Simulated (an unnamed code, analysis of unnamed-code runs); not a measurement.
# Local vibrational mode of the Na-H pair in ZnO (HSE06), part 2 of 2

How near does this set-up come to the measured local vibrational mode? Subject: Na-H pair in ZnO. Set-up: HSE06, 72-site cell, PBE lattice, 420 eV, k: the zone centre alone, relaxed with the hybrid. The model is a cell of 72 host atoms with Na put on another atom's site and H put in between. The frequencies come from force constants among the defect atom and its neighbours, with the masses of the isotopes named. Exact exchange opens the gap, stiffens bonds and lessens the self-interaction error, at many times the cost.

unnamed code; HSE06, 72-site cell, PBE lattice, 420 eV, k: the zone centre alone, relaxed with the hybrid.

So far: The starting structure; Relaxation, charge 0.

**2. Relaxation, charge 0 (continued)**

Level of this step: plane-wave PAW DFT, HSE06; relaxation of all atoms of a defect supercell (unnamed code).

The steps of the relaxation:

| step | energy less that of the first step (eV) | largest force component (eV/Å) |
| --- | --- | --- |
| 1 | 0.0000 | 3.7212 |
| 2 | -1.4697 | 2.3406 |
| 3 | -1.7350 | 7.7635 |
| 4 | -2.1567 | 0.5709 |
| 5 | -2.1701 | 0.0700 |
| 6 | -2.1718 | 0.0175 |
| 7 | -2.1720 | 0.0016 |

The atoms that moved most (Å, from the sites as typed, ahead of the random displacement, the mean shift of all atoms taken out):

| atom | dx | dy | dz | length |
| --- | --- | --- | --- | --- |
| O39 | 0.000 | 0.000 | 0.360 | 0.360 |
| H73 | 0.000 | 0.002 | 0.317 | 0.317 |
| Zn61 | 0.180 | 0.104 | 0.024 | 0.209 |
| Zn37 | -0.180 | 0.104 | 0.024 | 0.209 |
| Zn29 | 0.000 | -0.207 | 0.024 | 0.208 |
| O36 | -0.150 | 0.087 | -0.040 | 0.178 |
| O28 | 0.000 | -0.173 | -0.040 | 0.178 |
| O60 | 0.150 | 0.087 | -0.040 | 0.178 |

Neighbours of the ideal centre at the end:

| atom | distance (Å) |
| --- | --- |
| O39 | 0.860 |
| Na38 | 1.472 |
| H73 | 1.824 |
| Zn61 | 2.400 |
| Zn29 | 2.403 |
| Zn37 | 2.403 |
| O60 | 3.007 |
| O36 | 3.010 |
| O28 | 3.010 |

Neighbours of the added atoms: H73: O39 0.96, Zn34 2.11, Zn61 2.20 Å.

Read from the output:

| Item | Value |
| --- | --- |
| free energy | -138102.8335 eV |

The relaxation ends 30 meV an atom lower than the displaced start, with a largest force component of 0.0016 eV/Å.

**3. Local vibrational modes**

A local mode lives on the defect and the atoms next to it, so only the sites listed in the input are displaced, which costs far fewer SCF runs than the whole cell would.

This step: plane-wave PAW DFT, HSE06; finite-displacement force constants among the atoms nearest to a defect, the others at rest.

Input file modes/input.yaml:

```yaml
crystal:
  lattice:
    - [9.83855992, 0.0, 0.0]
    - [-4.91927996, 8.52044283, 0.0]
    - [0.0, 0.0, 10.58650209]
  atoms:
    - { symbol: Zn, position: [0.110736911, 0.221991706, 0.249221625] }
    - { symbol: Zn, position: [0.22066226, 0.110620683, 0.000178659] }
[... 25 atom lines left out ...]
    - { symbol: O, position: [0.433957277, 0.201683386, 0.435760494] }
    - { symbol: Zn, position: [0.431998805, 0.19778684, 0.752278481] }
[... 6 atom lines left out ...]
    - { symbol: O, position: [0.433939361, 0.565521069, 0.435757567] }
    - { symbol: Zn, position: [0.431942272, 0.567541003, 0.752262397] }
    - { symbol: Na, position: [0.555226296, 0.444247023, 0.503298675] }
    - { symbol: O, position: [0.55526008, 0.444288754, 0.723505971] }
[... 7 atom lines left out ...]
    - { symbol: O, position: [0.556411829, 0.779868723, 0.688133255] }
[... 12 atom lines left out ...]
    - { symbol: O, position: [0.797792416, 0.56551968, 0.43576747] }
    - { symbol: Zn, position: [0.801853123, 0.567550723, 0.752254748] }
[... 1 atom line left out ...]
    - { symbol: O, position: [0.889678521, 0.443061217, 0.68812714] }
[... 7 atom lines left out ...]
    - { symbol: O, position: [0.889685461, 0.779875018, 0.68813306] }
[... 1 atom line left out ...]
    - { symbol: H, position: [0.555360481, 0.44443756, 0.814616095] }
basis:
  ecutwfc: 420
  xc_grid: 2
hamiltonian:
  xc: hse06
kpoints:
  mp_grid: { grid: [1, 1, 1] }
scf:
  occupations: { method: fermi_dirac, width: 0.01 }
  max_iter: 120
output: {}
checkpoint:
  read: "../relax.run"
phonons:
  supercell: [1, 1, 1]
  displaced_sites: [38, 72]
```

Command:

```console
$ dft run input.yaml --threads 4 --pin off --max-ram 7536MiB --backend cpu --events-out ev --progress --plain --runs-dir out
```

Numbers of over 12 decimals in the logs are rounded to 6 here.

The log of the run:

```text
[...]
Warning: basis.xc_grid 2: finite-displacement phonons take 3 at the least, and a number is run as typed, so the frequencies can be off [figures from the program's tests cut]. [...]
[...]
Crystal: 73 atoms, lattice volume = 887.455 Å³
Basis set: ecut = 420 eV, 17351 PW (Γ), exchange–correlation on 144×144×144 points (8 copies of the dense FFT grid, shifted against one another)
Bands: 396, of which v1, the nominal top of the filled ones, is band 323 counted from 1 (322 counted from 0)
Symmetry: 1 space group operations
k-points: 1
[...]
Stability of the state it starts from, as read at its close in the unpolarized treatment: not read, because the functional holds exact exchange (a hybrid, or Hartree-Fock), whose exchange loop this test does not read (fock_operator)
[...]
Frozen-core exchange: fock
[...]
max |Σ_I F_I| component: 3.85e-4 eV/Å
--- Band table (eV) ---
[...]
--- Phonons: 12 displaced members + reference (amplitude 0.0025 Å, Σ member SCF iterations 182) ---
  symmetry images taken by strict's conditions (phonons.symmetry_images: auto; settled by no image being taken that strict refuses)
  force constants formed among 2 of 73 sites (O 38, H 72); the other 71 at rest. The modes move the named sites alone.
  the frequencies, the zero-point energy and the sums are of the block with the acoustic sum rule laid on its rows. Row sums over every site: 2.9e-2 eV/Å² at the most
  transpose residual: 7.9e-5 eV/Å²
  largest component of a force at the reference: 1.7e-3 eV/Å on a named site, 1.3e-3 eV/Å on a site at rest
  frequencies among the named sites at Γ of the cell (cm⁻¹): 328.35 331.99 332.26 728.36 728.49 3743.14
  unstable modes among the named sites: 0
  frequencies as built, with no sum rule (cm⁻¹): 327.65 331.97 332.24 728.36 728.51 3743.14
  zero-point energy: 0.383891 eV/cell   skipped modes (ω ≤ 0): 0
  not written: the harmonic force-constant file, the file of eigenvectors (these modes' are written with the force constants), the density of states and the dispersion, which are of every site
[key lines of the parts left out:]
Free energy (F): -138102.833818 eV
Fermi energy:    6.731746 eV
```

Run time: 1.6 h. Hardware: 4 threads of Arm Neoverse N1, shared host; peak memory 3.3 GiB; 6.2 h of CPU time.

The column dr2 measures how far the density is from self-consistency, as an energy; F and HF (Harris–Foulkes) agree once it is small.

This step gave:

* free energy: -138102.8338 eV

The modes with the largest weight on the probed atoms (the light atom of a pair), for the masses of each isotope. Modes of the displaced atoms (local only where they lie over the host's phonons):

| isotopes | mode (cm⁻¹) | share of the defect atoms |
| --- | --- | --- |
| H | 3743 | 0.944 |
| H | 728.5 | 0.987 |
| H | 728.4 | 0.987 |
| D | 2722 | 0.892 |
| D | 519.7 | 0.956 |
| D | 519.7 | 0.955 |

**4. Results**

| Property | Result |
| --- | --- |
| distance from the defect atom to its nearest neighbour | 0.965 Å |
| O-H stretch, 1H | 3743 cm⁻¹ |
| time of the whole chain | 2.1 h on 4 threads |

O-H stretch, 1H: computed 3743 cm⁻¹, measured 3304 cm⁻¹; 439 cm⁻¹ (13 %) above the measurement. The computed value is harmonic, while the measured line is the anharmonic fundamental, which for X–H stretches usually lies a few per cent lower. Only the named neighbours move, so modes near the host's band are approximate. Limits: the zone centre alone is a coarse sampling for this cell.

[Logs are printed without paths, hosts, clocks, repeated set-up lines and the standing remarks that a program may print on its own settings, such as how far it seeks lower states.]

[Hosts, paths, dates, database ids (printed as entryN), source tags and the programs' standing remarks are cut or masked in the printed files.]

[For some hosts the program warned that the k-mesh of the response run may be too coarse for force constants and the static dielectric constant; such warnings are not shown here.]
